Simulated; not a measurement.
## CaFe2As2: exchange against doping, a fit and a prediction

How does one exchange coupling of CaFe2As2 follow doping? One row of the series is withheld as a test of the fit.

Main program and level: unnamed code; PBEsol; plane-wave spin-polarised DFT, collinear, default PAW files, exchange couplings from one run's states.

In doubt: couplings from runs with rigid moments are approximate, which bears on exchange couplings and what follows from them.

## Step 1: The structure

Symmetry: Fmmm, No. 69, orthorhombic system. Conventional cell: a = 5.488 Å, b = 5.495 Å, c = 11.802 Å, α = 90.00°, β = 90.00°, γ = 90.00°. Ca has 8 As at 3.11 Å nearest. Nearest to Fe lie 4 As at 2.45 Å. Nearest to As lie 4 Fe at 2.45 Å and 1 As at 2.92 Å and 4 Ca at 3.11 Å. Farther neighbours are not listed.

## Step 2: The reference run

File input.yaml:

```yaml
crystal:
  lattice:
    - [0.0, 5.4952074688, 11.8023878408]
    - [2.7440008356, 0.0, 5.9011939204]
    - [2.7440008356, 5.4952074688, 5.9011939204]
  atoms:
    - { symbol: Ca, position: [0.0, 0.5, 0.5] }
    - { symbol: Ca, position: [0.5, 0.5, 0.5] }
    - { symbol: Fe, position: [0.0, 0.25, 0.25], spin: 2.1 }
    - { symbol: Fe, position: [0.5, 0.25, 0.25], spin: -2.1 }
    - { symbol: Fe, position: [0.0, 0.75, 0.75], spin: -2.1 }
    - { symbol: Fe, position: [0.5, 0.75, 0.75], spin: 2.1 }
    - { symbol: As, position: [0.3762355, 0.8762355, 0.1237645] }
    - { symbol: As, position: [0.8762355, 0.8762355, 0.1237645] }
    - { symbol: As, position: [0.6237645, 0.1237645, 0.8762355] }
    - { symbol: As, position: [0.1237645, 0.1237645, 0.8762355] }
magnetization:
  spin_polarized: true
kpoints:
  mp_grid: { grid: [6, 12, 12] }
  band_path:
    path:
      - [0.0, 0.0, 0.0]
      - [-1.0, -0.5, -0.5]
      - [-1.0, -0.3040541092, -0.3040541092]
      - [0.0, 0.3040541092, 0.3040541092]
      - [0.0, 0.0, 0.0]
      - [0.5, 0.0, 0.5]
      - [0.5, 0.3040541092, 0.8040541092]
    npoints: 11
hamiltonian:
  xc: pbesol
scf:
  occupations: { method: fermi_dirac, width: 0.1 }
  lower_state_search: "off"
output:
  write_bands: true
  eigenstates:
    nscf_kmesh: { grid: [7, 14, 14] }
    top_band: c108
    exchange_couplings: { magnetic: [{ species: Fe }] }
checkpoint:
  read: ground.run
```

The run is started by

```sh
> dft run input.yaml --threads 4 --pin off --max-ram 8192MiB --backend cpu --events-out ev --progress --plain --runs-dir out
```

Numbers of over 12 decimals in the logs are rounded to 6 here.

What it wrote:

```text
[...]
k-point 0 ↑: bands = [... 68 lower, 11.7141, 11.7765, 11.9021, 12.5829, 12.7194, 13.1029, 13.1660, 13.2460, ... 16 higher]
  k-point 1 ↑: bands = [... 68 lower, 11.6400, 11.8558, 12.0657, 12.4758, 12.8469, 12.9687, 13.1362, 13.1823, ... 16 higher]
  k-point 2 ↑: bands = [... 68 lower, 11.7393, 11.7856, 12.2407, 12.3637, 12.7433, 13.0017, 13.1139, 13.1374, ... 16 higher]
  k-point 153 ↓: bands = [... 68 lower, 12.0436, 12.0684, 12.1377, 12.1447, 12.6860, 13.0333, 13.0944, 13.1717, ... 16 higher]
[key lines of the parts left out:]
SCF converged after 3 iterations
Magnetization: 0.0000 μB (72.0000 up, 72.0000 down)
Free energy (F): -40639.877781 eV
Fermi energy:    12.485404 eV
```

It took 7.7 min on 4 threads of Intel Xeon Platinum 8375C at 2.90GHz (Ice Lake), shared host; peak memory 4.9 GiB.

No rotation is typed; constrained moments failed or did not fit here, and the run fell back to rigid ones.

The state is antiferromagnetic, the couplings are taken by the formula for rigid moments, and E = −Σ J_ij e_i·e_j over ordered pairs of unit vectors. The series follows the Fe–Fe pairs at 2.75 Å that are the strongest in this run (other pairs at that distance have 9.24 to 9.24 meV and are not followed). The other runs add or remove electrons against a uniform background charge and converge the same order anew.

## Step 3: The series

| added electrons n (a cell) | J (meV) | mean-field temperature (K) | largest moment (μB) | cheapest rotation on the mesh | gap |
| --- | --- | --- | --- | --- | --- |
| -1 | -12.85 | 409 | 2.22 | negative | none |
| -0.4 | ? | ? | ? | ? | ? |
| 0 | -11.08 | 640 | 2.11 | negative | none |
| +0.4 | -10.53 | 687 | 2.07 | negative | none |

The cheapest rotation is the lowest energy of a small turn of the moments; a negative one marks a state that is not the lowest by its couplings. Wanted: J at added electrons n = -0.4.

## Step 4: The fit

J follows the band filling; over a short range a straight line is the first thing to try: |J| = a + b n.

| x = n | y = \|J\| | x − x̄ | y − ȳ | fit |
| --- | --- | --- | --- | --- |
| -1 | 12.85 | -0.8 | 1.36 | 12.83 |
| 0 | 11.08 | 0.200 | -0.407 | 11.15 |
| 0.4 | 10.53 | 0.6 | -0.957 | 10.48 |

With x̄ = -0.2000 and ȳ = 11.49, least squares gives b = Σ(x − x̄)(y − ȳ)/Σ(x − x̄)² = -1.679 and a = ȳ − b x̄ = 11.15. At x = -0.4 the line gives y = 11.82, so J = -11.8 meV.

## Step 5: Results

| Item | Value |
| --- | --- |
| J predicted by the fit | -11.8 meV |
| J of the withheld run | -11.6 meV |
| mean-field temperature of the withheld run | 561 K |
| largest moment of the withheld run | 2.15 μB |
| its cheapest rotation and gap | negative, none |

**Reading.** The fit predicts -11.8 meV, and the withheld run gave -11.6 meV: a miss of 1.7 %. The line holds the rows used within 1 % of J. The size of J changes by -1.7 meV for each added electron a cell. In 4 of the 4 runs the program gave no Tyablikov temperature (state not lowest). In every row the state is not the lowest by its own couplings, so another order may lie lower. At +0.4 another pair is stronger than the one followed. Where the cheapest rotation is negative the state is not the lowest by its own couplings, or nearly so, and the mean-field temperature can be that of another order; the fit is made on J alone.

To bear in mind: Couplings at rigid moments can miss size and sign. Doping is by a uniform background charge. Temperatures are mean-field values for classical spins, which lie above the model's own transition. Against total energies, these couplings put the other orders at 40 meV («antiferro q=(0,0,1/2) +−+−», self-consistent 37), 104 meV («ferro ++», self-consistent 56), 97 meV («antiferro +−», self-consistent 79) and 100 meV («antiferro q=(1/2,1/2,0) +−−+», self-consistent 84) a magnetic atom above «antiferro q=(1/2,0,1/2) +−−+» (free energies at a smearing of 0.1 eV; pairs out to 9.9 Å, the last 1 Å of which moves the sums by up to 2.8 meV; q in fractions of the reciprocal vectors of the smallest cell). The cell is a computed entry of a database, at its computed volume; whether it is the phase that this substance takes at low temperature was not checked, so the results belong to this structure alone. The program's own search for lower states was off in the run that this rests on.

[Logs and program files are shortened in this print: banners, set-up blocks, solver, clock and traceback lines can be left out without a mark of their own.]

[Logs are printed without paths, hosts, clocks, repeated set-up lines and the standing remarks that a program may print on its own settings, such as how far it seeks lower states.]

[Hosts, paths, dates, database ids (printed as entryN), source tags and the programs' standing remarks are cut or masked in the printed files.]

[Where a cell is said to come from a database of computed structures, the database is the Materials Project.]
